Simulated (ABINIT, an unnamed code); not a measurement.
**Quasiparticle gap of SnS2 (P-3m1) in ABINIT**

Aim: the G0W0 gap of SnS2 (P-3m1) on PBE, step by step.

Program: ABINIT 10.8.3. Level of theory: PBE and many-body steps on it, plane waves. Results are calculated unless marked as measured.

Most raw output is cut from this account.

**1. The structure**

The structure is trigonal, space group P-3m1 (No. 164). Conventional cell: a = 3.646 Å, b = 3.646 Å, c = 5.893 Å, α = 90.00°, β = 90.00°, γ = 120.00°. Nearest to Sn lie 6 S at 2.58 Å. Nearest to S lie 3 Sn at 2.58 Å. Farther neighbours and most contacts between anions are not listed.

 The runs that relaxed it are not among those shown.

**2. Ground state**

This step: ABINIT 10.8.3; DFT, PBE, plane waves, norm-conserving pseudopotentials.

The ground-state density comes first.

The input, run.abi:

```
acell 3*1.0 Angstrom
rprim 
  3.645599877581 0.000000028408 0.000000000000
  -1.822799963392 3.157182091815 0.000000000000
  0.000000000000 0.000000000000 5.893400000000
ntypat 2
znucl 50 16
natom 3
typat 1 2 2
xred 
  -0.000000000000 0.000000000000 0.000000000000
  0.333333333333 0.666666666667 0.252241545298
  0.666666666667 0.333333333333 0.747758454702
pp_dirpath "pseudos"
pseudos "Sn.upf, S.upf"
ecut 38
ngkpt 6 6 4
nshiftk 1
shiftk 0 0 0
kptopt 1
chksymbreak 0
nband 22
occopt 1
tolvrs 1e-10
nstep 60
prtwf 0
optforces 0
optstress 0
indata_prefix "in"
outdata_prefix "out"
tmpdata_prefix "tmp"
```

Command:

```bash
$ OMP_NUM_THREADS=1 mpirun -n 8 abinit run.abi > log
```

Run time: 9.9 s. Hardware: 8 MPI ranks of AMD EPYC 9R45, shared host; peak memory 0.73 GiB; 77 s of CPU time.

Numbers from this step:

- total energy: -6628.9417 eV
- gap: 1.448 eV
- k of the valence top: 0, 0, 0
- k of the conduction bottom: 0.5, 0, 0.25
- least direct gap: 1.892 eV

The gap is indirect, with the least direct gap 0.44 eV higher.

**3. Bands along the symmetry lines**

The cheap functional maps the bands first; the places of the edges decide which points the dearer methods must see.

The input, run.abi:

```
acell 3*1.0 Angstrom
rprim 
  3.645599877581 0.000000028408 0.000000000000
  -1.822799963392 3.157182091815 0.000000000000
  0.000000000000 0.000000000000 5.893400000000
ntypat 2
znucl 50 16
natom 3
typat 1 2 2
xred 
  -0.000000000000 0.000000000000 0.000000000000
  0.333333333333 0.666666666667 0.252241545298
  0.666666666667 0.333333333333 0.747758454702
pp_dirpath "pseudos"
pseudos "Sn.upf, S.upf"
ecut 38
iscf -2
irdden 1
kptopt 0
nkpt 75
kpt 
  0.00000000 0.00000000 0.00000000
  0.06250000 -0.00000000 0.00000000
  0.12500000 -0.00000001 0.00000000
  0.18750000 -0.00000001 0.00000000
  0.25000001 -0.00000001 0.00000000
  0.31250001 -0.00000001 0.00000000
  0.37500001 -0.00000002 0.00000000
  0.43750001 -0.00000002 0.00000000
  0.50000001 -0.00000002 0.00000000
  0.47916668 0.04166665 0.00000000
  0.45833334 0.08333331 0.00000000
  0.43750001 0.12499998 0.00000000
  0.41666667 0.16666665 0.00000000
  0.39583334 0.20833331 0.00000000
  0.37500001 0.24999998 0.00000000
  0.35416667 0.29166664 0.00000000
  0.33333334 0.33333331 0.00000000
  0.29166667 0.29166665 0.00000000
  0.25000000 0.24999998 0.00000000
  0.20833334 0.20833332 0.00000000
  0.16666667 0.16666665 0.00000000
  0.12500000 0.12499999 0.00000000
  0.08333334 0.08333333 0.00000000
  0.04166667 0.04166666 0.00000000
  0.00000000 0.00000000 0.00000000
  0.00000000 0.00000000 0.06250000
  0.00000000 0.00000000 0.12500000
  0.00000000 0.00000000 0.18750000
  0.00000000 0.00000000 0.25000000
  0.00000000 0.00000000 0.31250000
  0.00000000 0.00000000 0.37500000
  0.00000000 0.00000000 0.43750000
  0.00000000 0.00000000 0.50000000
  0.06250000 -0.00000000 0.50000000
  0.12500000 -0.00000001 0.50000000
  0.18750000 -0.00000001 0.50000000
  0.25000001 -0.00000001 0.50000000
  0.31250001 -0.00000001 0.50000000
  0.37500001 -0.00000002 0.50000000
  0.43750001 -0.00000002 0.50000000
  0.50000001 -0.00000002 0.50000000
  0.47916668 0.04166665 0.50000000
  0.45833334 0.08333331 0.50000000
  0.43750001 0.12499998 0.50000000
  0.41666667 0.16666665 0.50000000
  0.39583334 0.20833331 0.50000000
  0.37500001 0.24999998 0.50000000
  0.35416667 0.29166664 0.50000000
  0.33333334 0.33333331 0.50000000
  0.29166667 0.29166665 0.50000000
  0.25000000 0.24999998 0.50000000
  0.20833334 0.20833332 0.50000000
  0.16666667 0.16666665 0.50000000
  0.12500000 0.12499999 0.50000000
  0.08333334 0.08333333 0.50000000
  0.04166667 0.04166666 0.50000000
  0.00000000 0.00000000 0.50000000
  0.50000001 -0.00000002 0.50000000
  0.50000001 -0.00000002 0.43750000
  0.50000001 -0.00000002 0.37500000
  0.50000001 -0.00000002 0.31250000
  0.50000001 -0.00000002 0.25000000
  0.50000001 -0.00000002 0.18750000
  0.50000001 -0.00000002 0.12500000
  0.50000001 -0.00000002 0.06250000
  0.50000001 -0.00000002 0.00000000
  0.33333334 0.33333331 0.50000000
  0.33333334 0.33333331 0.43750000
  0.33333334 0.33333331 0.37500000
  0.33333334 0.33333331 0.31250000
  0.33333334 0.33333331 0.25000000
  0.33333334 0.33333331 0.18750000
  0.33333334 0.33333331 0.12500000
  0.33333334 0.33333331 0.06250000
  0.33333334 0.33333331 0.00000000
istwfk *1
nband 24
nbdbuf 2
tolwfr 1e-08
nstep 40
prtwf 0
prtvol 0
indata_prefix "in"
outdata_prefix "out"
tmpdata_prefix "tmp"
```

Elapsed: 15 s, on 8 MPI ranks; peak memory 0.72 GiB; 2 min of CPU time.

This step gave:

- gap: 1.377 eV
- k of the valence top: 0.0833, 0.0833, 0
- k of the conduction bottom: 0.5, 0, 0.3125
- least direct gap: 1.892 eV

The gap is 1.377 eV, −0.071 eV from the run before at this level.

The electronic bands at the labelled points (eV, zero at the top of the highest filled band):

```
    point  band 14  band 15  band 16  band 17  band 18  band 19  band 20  band 21
        Γ    -0.60    -0.35    -0.35    -0.03     1.90     3.69     5.44     5.44
  halfway    -2.17    -1.81    -0.21    -0.14     2.58     4.66     6.12     6.24
        M    -2.77    -2.50    -1.08    -0.29     1.70     4.45     5.88     6.04
  halfway    -3.13    -2.72    -1.19    -1.13     2.04     5.76     6.09     6.69
        K    -3.53    -3.20    -1.45    -1.45     1.93     6.85     6.85     7.68
  halfway    -3.25    -1.27    -1.16    -0.17     2.72     5.68     5.73     6.39
        Γ    -0.60    -0.35    -0.35    -0.03     1.90     3.69     5.44     5.44
  halfway    -0.66    -0.66    -0.27    -0.27     2.61     3.73     5.31     5.31
        A    -0.70    -0.70    -0.21    -0.21     3.10     3.76     5.18     5.18
  halfway    -1.66    -1.63    -1.33    -0.40     2.31     5.14     6.25     6.37
        L    -2.33    -1.83    -0.75    -0.66     1.43     4.65     5.47     6.34
  halfway    -3.39    -2.59    -0.58    -0.41     2.30     5.10     5.83     6.25
        H    -4.06    -3.58    -0.37    -0.37     2.97     5.26     5.26     6.99
  halfway    -2.58    -1.76    -0.87    -0.76     2.71     5.34     6.32     6.32
        A    -0.70    -0.70    -0.21    -0.21     3.10     3.76     5.18     5.18
jump to L    -2.33    -1.83    -0.75    -0.66     1.43     4.65     5.47     6.34
  halfway    -2.42    -2.38    -0.75    -0.47     1.42     4.56     6.19     6.42
        M    -2.77    -2.50    -1.08    -0.29     1.70     4.45     5.88     6.04
jump to H    -4.06    -3.58    -0.37    -0.37     2.97     5.26     5.26     6.99
  halfway    -3.83    -3.40    -0.90    -0.90     2.42     5.99     5.99     7.36
        K    -3.53    -3.20    -1.45    -1.45     1.93     6.85     6.85     7.68
```

**4. Empty states on the mesh, 3×3×2 mesh, 156 bands**

The sums over transitions need many empty states on a uniform mesh; this step solves for them.

The input, run.abi:

```
acell 3*1.0 Angstrom
rprim 
  3.645599877581 0.000000028408 0.000000000000
  -1.822799963392 3.157182091815 0.000000000000
  0.000000000000 0.000000000000 5.893400000000
ntypat 2
znucl 50 16
natom 3
typat 1 2 2
xred 
  -0.000000000000 0.000000000000 0.000000000000
  0.333333333333 0.666666666667 0.252241545298
  0.666666666667 0.333333333333 0.747758454702
pp_dirpath "pseudos"
pseudos "Sn.upf, S.upf"
ecut 38
ngkpt 3 3 2
nshiftk 1
shiftk 0 0 0
kptopt 1
chksymbreak 0
irdden 1
istwfk *1
nband 156
prtvol 0
optdriver 6
gwr_task "HDIAGO"
paral_kgb 0
occopt 1
indata_prefix "in"
outdata_prefix "out"
tmpdata_prefix "tmp"
```

Wall time 43 s (8 MPI ranks); peak memory 11 GiB; 5.7 min of CPU time.

This step gave:

```yaml
gap: 1.876 eV
k_of_the_valence_top: 0, 0, 0
k_of_the_conduction_bottom: 0.3333, 0, 0.5
least_direct_gap: 1.925 eV
k_points_computed: 6
lowest_point_of_the_top_converged_band_above_the_valence_top: 79.8344 eV
```

On this mesh the gap is 1.876 eV. The earlier step found 1.448 eV, so this mesh misses an edge.

**5. Screening, 3×3×2 mesh, 148 bands, screening to 149.7 eV**

The RPA dielectric matrix is built and inverted for each q.

This step: RPA screening on PBE, plane waves, norm-conserving pseudopotentials.

run.abi: that of step 4 with these lines changed.

```diff
@@ -21,10 +21,11 @@
 chksymbreak 0
-irdden 1
 istwfk *1
-nband 156
-prtvol 0
-optdriver 6
-gwr_task "HDIAGO"
-paral_kgb 0
 occopt 1
+irdwfk 1
+optdriver 3
+nband 148
+ecuteps 5.5
+inclvkb 2
+awtr 1
+symchi 1
 indata_prefix "in"
```

Elapsed: 9.2 s, on 8 MPI ranks; peak memory 1.5 GiB.

Numbers from this step:

```
ε∞ with local fields, on this mesh, along the program's q direction : 11.39
the same without local fields                                       : 13.26
plasma frequency                                                    : 26.29 eV
plane waves in the screening matrix                                 : 287
```

Local fields lower ε∞ by 14 %. On a Γ-centred mesh this coarse the value itself is usually too large, while a short band sum pulls it down.

**6. Self-energy, 3×3×2 mesh, 148 bands, screening to 149.7 eV**

The self-energy is evaluated for the states that the input lists, and the levels follow from it, in one-shot runs by the linearised quasiparticle equation.

This step: G0W0 on PBE, plane waves, norm-conserving pseudopotentials.

run.abi: that of step 5 with these lines changed.

```diff
@@ -24,8 +24,17 @@
 irdwfk 1
-optdriver 3
+optdriver 4
 nband 148
+gwcalctyp 0
+ecutsigx 38
+symsigma 1
+nkptgw 2
+kptgw 
+  0.0000000000 0.0000000000 0.0000000000
+  0.3333333333 0.0000000000 0.5000000000
+bdgw 
+  15 19
+  16 19
 ecuteps 5.5
-inclvkb 2
-awtr 1
-symchi 1
+irdscr 1
+ppmodel 1
 indata_prefix "in"
```

Run time: 6.5 s. Hardware: 8 MPI ranks; peak memory 1.4 GiB.

Numbers from this step:

```yaml
g0w0_gap_on_the_points_computed: 2.755 eV
starting_gap_on_the_mesh: 1.876 eV
k_of_the_valence_top: 0, 0, 0
k_of_the_conduction_bottom: 0.3333, 0, 0.5
z_at_the_valence_top: 0.771
z_at_the_conduction_bottom: 0.794
least_direct_g0w0_gap_on_the_computed_points: 2.826 eV
```

The gap on the mesh goes from 1.88 eV to 2.75 eV, a correction of +0.88 eV. The start differs from the 1.45 eV found before because the two sample other k points.

Limits: finite bands, cutoff and mesh; no spin-orbit coupling; coarse k mesh. v1 is the top filled band, c1 the lowest empty one. Levels before and after the correction, in eV, zero at the valence-band top of each column:

```
           conduction bottom  valence top
Kohn-Sham               1.88         0.00
     G0W0               2.75         0.00
```

```
                      level  energy (eV)
Kohn-Sham           Γ v3-v2       -0.324
Kohn-Sham              Γ v1        0.000
Kohn-Sham              Γ c1        1.925
Kohn-Sham              Γ c2        3.719
Kohn-Sham  (0.333 0 0.5) v2       -1.049
Kohn-Sham  (0.333 0 0.5) v1       -0.502
Kohn-Sham  (0.333 0 0.5) c1        1.876
Kohn-Sham  (0.333 0 0.5) c2        4.985
     G0W0           Γ v3-v2       -0.299
     G0W0              Γ v1        0.000
     G0W0              Γ c1        2.826
     G0W0              Γ c2        4.538
     G0W0  (0.333 0 0.5) v2       -1.116
     G0W0  (0.333 0 0.5) v1       -0.506
     G0W0  (0.333 0 0.5) c1        2.755
     G0W0  (0.333 0 0.5) c2        5.781
```

**7. Where the time went**

Times are wall times on 8 MPI ranks of AMD EPYC 9R45, shared host, good to a factor of about two.

```
                          step   time  share  memory (GiB)
                  ground state  9.9 s   12 %          0.73
bands along the symmetry lines   15 s   18 %          0.72
      empty states on the mesh   43 s   51 %            11
                     screening  9.2 s   11 %           1.5
                   self-energy  6.5 s    8 %           1.4
```

**8. Outcome**

| Item | Value |
| --- | --- |
| PBE gap | 1.38 eV, indirect |
| G0W0 gap on the mesh | 2.75 eV |
| G0W0 gap over the zone (rigid shift) | 2.26 eV |
| GW settings | 3×3×2 mesh, 148 bands, screening to 149.7 eV, Godby-Needs plasmon pole |
| known limits | not at the basis limit; no spin-orbit coupling; coarse k mesh |

What this shows: G0W0 moves the gap on the mesh from 1.88 eV to 2.75 eV (+0.88 eV), with Z of 0.77 and 0.79 at the edges. The mesh misses the band edges by 0.50 eV in all; a rigid shift gives 2.26 eV for the zone. Local fields lower the RPA ε∞ on this mesh from 13.26 to 11.39; a Γ-centred mesh this coarse tends to raise both, most where the direct gap is narrow, while a short band sum lowers them. Only 2 of the mesh's irreducible points were corrected, so a valley elsewhere could overtake. The dearest step here is «empty states on the mesh». Bands and cutoff are finite, so the gap is not at the basis limit. The miss can reach some tenths of an eV and take either sign; the mesh is an error of its own. In the G0W0 run levels were corrected at 2 k points alone, so a gap called «on the mesh» is the least over those, and an edge elsewhere would be missed. A denser mesh or path gives a starting gap of 1.38 eV: the GW mesh misses a band edge, so its gaps are not the fundamental one. The 3×3×2 mesh is coarse for this cell, which bears on the long-range parts of exchange and screening. The many-body steps are scalar-relativistic: spin-orbit coupling is not in them.

[Paths, hosts, dates, memory and timing lines, banners, echoed tables and standing remarks are left out of the program output.]

[Logs are printed without paths, hosts, clocks, repeated set-up lines and the standing remarks that a program may print on its own settings, such as how far it seeks lower states.]

[Runs of the session that timed out or met a known fault of the program may be left out.]

[Hosts, paths, dates, database ids (printed as entryN), source tags and the programs' standing remarks are cut or masked in the printed files.]

[G0W0 gaps are taken among the corrected bands and points alone; a level outside them can change the order at an edge.]

[Where the unnamed code stands beside ABINIT at settings called matched, ABINIT's density can come from a denser mesh and the files from another edition; pairs whose starting gaps differed by over 0.03 eV were left out, so agreement reads better than it is.]
